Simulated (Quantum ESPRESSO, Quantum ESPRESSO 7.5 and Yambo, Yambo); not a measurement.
**Quasiparticle gap of CsI (Pm-3m) in Yambo**

Wanted: ground state, empty states, screening and self-energy for CsI (Pm-3m).

Method: PBE and many-body steps on it, plane waves, in Quantum ESPRESSO 7.5 and Yambo 5.3.0.

Report form: the programs' logs are mostly left out.

## Step 1: The starting structure

The structure is cubic, space group Pm-3m (No. 221). Conventional cell: a = 4.567 Å, b = 4.567 Å, c = 4.567 Å, α = 90.00°, β = 90.00°, γ = 90.00°. Nearest to Cs lie 8 I at 3.95 Å. Nearest to I lie 8 Cs at 3.95 Å. Farther neighbours and most contacts between anions are not listed.

The cell and positions come from the Crystallography Open Database and are kept as given unless a step says otherwise. Spin-orbit coupling is left out unless a step names it.

## Step 2: Ground state

This step: Quantum ESPRESSO 7.5; DFT, PBE, plane waves, norm-conserving pseudopotentials.

The ground-state density comes first.

Input file pw.in:

```
&control
  calculation = 'scf'
  prefix = 'x'
  outdir = 'o'
  pseudo_dir = 'pseudo'
/
&system
  ibrav = 0
  nat = 2
  ntyp = 2
  ecutwfc = 76.0
  nbnd = 22
  force_symmorphic = .true.
/
&electrons
  conv_thr = 1e-10
  electron_maxstep = 80
  mixing_beta = 0.5
/
ATOMIC_SPECIES
  Cs 132.91 Cs.upf
  I 126.9 I.upf
CELL_PARAMETERS angstrom
  4.5667000000 0.0000000000 0.0000000000
  0.0000000000 4.5667000000 0.0000000000
  0.0000000000 0.0000000000 4.5667000000
ATOMIC_POSITIONS crystal
  Cs 0.0000000000 0.0000000000 0.0000000000
  I 0.5000000000 0.5000000000 0.5000000000
K_POINTS automatic
  4 4 4 0 0 0
```

Started as:

```sh
> OMP_NUM_THREADS=1 mpirun -n 4 pw.x -nk 4 -in pw.in > pw.out
```

Elapsed: 7.7 s, on 4 MPI ranks of Arm Neoverse V1, shared host; peak memory 0.34 GiB.

Numbers from this step:

```
total energy               : -9147.2318 eV
gap                        : 3.887 eV
k of the valence top       : 0, -0.5, -0.5
k of the conduction bottom : 0, 0, 0
least direct gap           : 3.973 eV
```

The gap is indirect, with the least direct gap 0.09 eV higher.

## Step 3: Bands along the symmetry lines

Levels along a band path, at the cheap level, show where the edges lie and whether the meshes to come will hold them.

Input file pw.in:

```
&control
  calculation = 'bands'
  prefix = 'x'
  outdir = 'o'
  pseudo_dir = 'pseudo'
/
&system
  ibrav = 0
  nat = 2
  ntyp = 2
  ecutwfc = 76.0
  nbnd = 23
  force_symmorphic = .true.
/
&electrons
  conv_thr = 1e-9
  electron_maxstep = 80
  diago_full_acc = .true.
  diago_thr_init = 5e-6
/
ATOMIC_SPECIES
  Cs 132.91 Cs.upf
  I 126.9 I.upf
CELL_PARAMETERS angstrom
  4.5667000000 0.0000000000 0.0000000000
  0.0000000000 4.5667000000 0.0000000000
  0.0000000000 0.0000000000 4.5667000000
ATOMIC_POSITIONS crystal
  Cs 0.0000000000 0.0000000000 0.0000000000
  I 0.5000000000 0.5000000000 0.5000000000
K_POINTS crystal
  50
  0.00000000 0.00000000 0.00000000 1
  0.00000000 0.06250000 0.00000000 1
  0.00000000 0.12500000 0.00000000 1
  0.00000000 0.18750000 0.00000000 1
  0.00000000 0.25000000 0.00000000 1
  0.00000000 0.31250000 0.00000000 1
  0.00000000 0.37500000 0.00000000 1
  0.00000000 0.43750000 0.00000000 1
  0.00000000 0.50000000 0.00000000 1
  0.06250000 0.50000000 0.00000000 1
  0.12500000 0.50000000 0.00000000 1
  0.18750000 0.50000000 0.00000000 1
  0.25000000 0.50000000 0.00000000 1
  0.31250000 0.50000000 0.00000000 1
  0.37500000 0.50000000 0.00000000 1
  0.43750000 0.50000000 0.00000000 1
  0.50000000 0.50000000 0.00000000 1
  0.43750000 0.43750000 0.00000000 1
  0.37500000 0.37500000 0.00000000 1
  0.31250000 0.31250000 0.00000000 1
  0.25000000 0.25000000 0.00000000 1
  0.18750000 0.18750000 0.00000000 1
  0.12500000 0.12500000 0.00000000 1
  0.06250000 0.06250000 0.00000000 1
  0.00000000 0.00000000 0.00000000 1
  0.06250000 0.06250000 0.06250000 1
  0.12500000 0.12500000 0.12500000 1
  0.18750000 0.18750000 0.18750000 1
  0.25000000 0.25000000 0.25000000 1
  0.31250000 0.31250000 0.31250000 1
  0.37500000 0.37500000 0.37500000 1
  0.43750000 0.43750000 0.43750000 1
  0.50000000 0.50000000 0.50000000 1
  0.43750000 0.50000000 0.43750000 1
  0.37500000 0.50000000 0.37500000 1
  0.31250000 0.50000000 0.31250000 1
  0.25000000 0.50000000 0.25000000 1
  0.18750000 0.50000000 0.18750000 1
  0.12500000 0.50000000 0.12500000 1
  0.06250000 0.50000000 0.06250000 1
  0.00000000 0.50000000 0.00000000 1
  0.50000000 0.50000000 0.50000000 1
  0.50000000 0.50000000 0.43750000 1
  0.50000000 0.50000000 0.37500000 1
  0.50000000 0.50000000 0.31250000 1
  0.50000000 0.50000000 0.25000000 1
  0.50000000 0.50000000 0.18750000 1
  0.50000000 0.50000000 0.12500000 1
  0.50000000 0.50000000 0.06250000 1
  0.50000000 0.50000000 0.00000000 1
```

Wall time 10 s (4 MPI ranks); peak memory 0.3 GiB.

This step gave:

| Quantity | Value |
| --- | --- |
| gap | 3.887 eV |
| k of the valence top | 0.5, 0.5, 0 |
| k of the conduction bottom | 0, 0, 0 |
| least direct gap | 3.973 eV |

The gap is 3.887 eV, as in the run before at this level.

The electronic bands at the labelled points (eV, zero at the top of the highest filled band):

```csv
point,band 14,band 15,band 16,band 17,band 18,band 19,band 20,band 21
Γ,-7.08,-0.09,-0.09,-0.09,3.89,4.21,4.21,7.80
halfway,-7.04,-0.93,-0.16,-0.16,4.57,5.01,5.45,7.68
X,-7.01,-1.55,-0.24,-0.24,5.22,6.50,6.74,6.76
halfway,-6.99,-1.21,-0.58,-0.12,4.97,5.54,6.79,6.85
M,-6.97,-0.85,-0.85,0.00,4.27,4.94,6.13,6.13
halfway,-7.02,-0.94,-0.55,-0.14,5.03,5.25,6.09,6.77
Γ,-7.08,-0.09,-0.09,-0.09,3.89,4.21,4.21,7.80
halfway,-7.14,-0.72,-0.69,-0.69,5.99,5.99,6.21,6.30
R,-7.33,-1.29,-1.29,-1.29,7.20,7.20,7.20,7.87
halfway,-7.17,-1.13,-0.83,-0.48,5.52,5.85,5.98,7.36
X,-7.01,-1.55,-0.24,-0.24,5.22,6.50,6.74,6.76
jump to R,-7.33,-1.29,-1.29,-1.29,7.20,7.20,7.20,7.87
halfway,-7.16,-1.08,-1.08,-0.74,5.38,6.39,6.45,6.45
M,-6.97,-0.85,-0.85,0.00,4.27,4.94,6.13,6.13
```

## Step 4: Empty states on the mesh, 4×4×4 mesh, 157 bands

The sums over transitions need many empty states on a uniform mesh; this step solves for them.

Input file pw.in:

```
&control
  calculation = 'nscf'
  prefix = 'x'
  outdir = 'o'
  pseudo_dir = 'pseudo'
/
&system
  ibrav = 0
  nat = 2
  ntyp = 2
  ecutwfc = 76.0
  nbnd = 157
  force_symmorphic = .true.
/
&electrons
  conv_thr = 1e-9
  electron_maxstep = 80
  diago_full_acc = .true.
  diago_thr_init = 5e-6
/
ATOMIC_SPECIES
  Cs 132.91 Cs.upf
  I 126.9 I.upf
CELL_PARAMETERS angstrom
  4.5667000000 0.0000000000 0.0000000000
  0.0000000000 4.5667000000 0.0000000000
  0.0000000000 0.0000000000 4.5667000000
ATOMIC_POSITIONS crystal
  Cs 0.0000000000 0.0000000000 0.0000000000
  I 0.5000000000 0.5000000000 0.5000000000
K_POINTS automatic
  4 4 4 0 0 0
```

Elapsed: 38 s, on 4 MPI ranks; peak memory 0.6 GiB.

Numbers from this step:

| Property | Result |
| --- | --- |
| gap | 3.887 eV |
| k of the valence top | 0, -0.5, -0.5 |
| k of the conduction bottom | 0, 0, 0 |
| least direct gap | 3.973 eV |
| k points computed | 10 |
| lowest point of the top converged band, above the valence top | 62.4554 eV |

On this mesh the gap is 3.887 eV.

## Step 5: Conversion and set-up

This step: Yambo 5.3.0; conversion and set-up on PBE, plane waves, norm-conserving pseudopotentials.

The states are converted to the many-body program's format and the q mesh is built.

Started as:

```sh
> (cd o/x.save; p2y > p2y.log; mv SAVE ../..); yambo > setup.log
```

## Step 6: Screening and self-energy, 4×4×4 mesh, 157 bands, screening to 149.7 eV

G0W0 replaces the xc potential by the self-energy, built once from these orbitals. Only a window of levels is corrected, while the sums run over the empty bands that the input names.

This step: G0W0 on PBE, plane waves, norm-conserving pseudopotentials.

Input file gw1.in:

```
HF_and_locXC
gw0
dyson
ppa
em1d
rim_cut
RandQpts= 1000000
RandGvec= 1 RL
EXXRLvcs= 76 Ry
VXCRLvcs= 304 Ry
Chimod= "HARTREE"
% BndsRnXp
 1 | 157 |
%
NGsBlkXp= 11 Ry
% LongDrXp
 1 | 1 | 1 |
%
% GbndRnge
 1 | 157 |
%
DysSolver= "n"
ExtendOut
PPAPntXp= 27.21138 eV
% QPkrange
 6 | 6 | 16 | 19 |
 1 | 1 | 16 | 19 |
%
```

Started as:

```sh
> OMP_NUM_THREADS=1 mpirun -n 4 yambo -F gw1.in -J gw1 -C gw1 > gw1.log
```

Numbers from this step:

```yaml
g0w0_gap_on_the_points_computed: 5.649 eV
starting_gap_on_the_mesh: 3.887 eV
k_of_the_valence_top: 0, -0.5, -0.5
k_of_the_conduction_bottom: 0, 0, 0
least_direct_g0w0_gap_on_the_computed_points: 5.750 eV
z_at_the_valence_top: 0.8181
z_at_the_conduction_bottom: 0.8561
```

The gap on the mesh goes from 3.89 eV to 5.65 eV, a correction of +1.76 eV.

Limits: finite bands, cutoff and mesh; no spin-orbit coupling. v1 is the top filled band, c1 the lowest empty one. The levels before and after the correction (eV, zero at the valence-band top of each column):

```csv
,conduction bottom,valence top
Kohn-Sham,3.89,0.00
G0W0,5.65,0.00
```

```csv
,level,energy (eV)
Kohn-Sham,Γ v2-v1,-0.085
Kohn-Sham,Γ c1,3.887
Kohn-Sham,Γ c2,4.208
Kohn-Sham,(0 -0.5 -0.5) v2,-0.852
Kohn-Sham,(0 -0.5 -0.5) v1,0.000
Kohn-Sham,(0 -0.5 -0.5) c1,4.270
Kohn-Sham,(0 -0.5 -0.5) c2,4.944
G0W0,Γ v2-v1,-0.101
G0W0,Γ c1,5.649
G0W0,Γ c2,6.036
G0W0,(0 -0.5 -0.5) v2,-1.004
G0W0,(0 -0.5 -0.5) v1,0.000
G0W0,(0 -0.5 -0.5) c1,6.074
G0W0,(0 -0.5 -0.5) c2,6.879
```

## Step 7: Where the time went

Times are wall times on the hardware named with each run, good to a factor of about two.

```csv
step,time,memory (GiB)
ground state,7.7 s,0.34
bands along the symmetry lines,10 s,0.3
empty states on the mesh,38 s,0.6
```

## Step 8: What came out

```
PBE gap              : 3.89 eV, indirect
G0W0 gap on the mesh : 5.65 eV
GW settings          : 4×4×4 mesh, 157 bands, screening to 149.7 eV, Godby-Needs plasmon pole
known limits         : not at the basis limit; no spin-orbit coupling
```

In words: G0W0 moves the gap on the mesh from 3.89 eV to 5.65 eV (+1.76 eV), with Z of 0.82 and 0.86 at the edges. Only 2 of the mesh's irreducible points were corrected, so a valley elsewhere could overtake. The dearest step here is «screening and self-energy». Bands and cutoff are finite, so the gap is not at the basis limit. The miss can reach some tenths of an eV and take either sign; the mesh is an error of its own. In the G0W0 run levels were corrected at 2 k points alone, so a gap called «on the mesh» is the least over those, and an edge elsewhere would be missed. The many-body steps are scalar-relativistic: spin-orbit coupling is not in them.

[Paths, hosts, dates, memory and timing lines, banners, echoed tables and standing remarks are left out of the program output.]

[Logs are printed without paths, hosts, clocks, repeated set-up lines and the standing remarks that a program may print on its own settings, such as how far it seeks lower states.]

[Runs of the session that timed out or met a known fault of the program may be left out.]

[Hosts, paths, dates, database ids (printed as entryN), source tags and the programs' standing remarks are cut or masked in the printed files.]
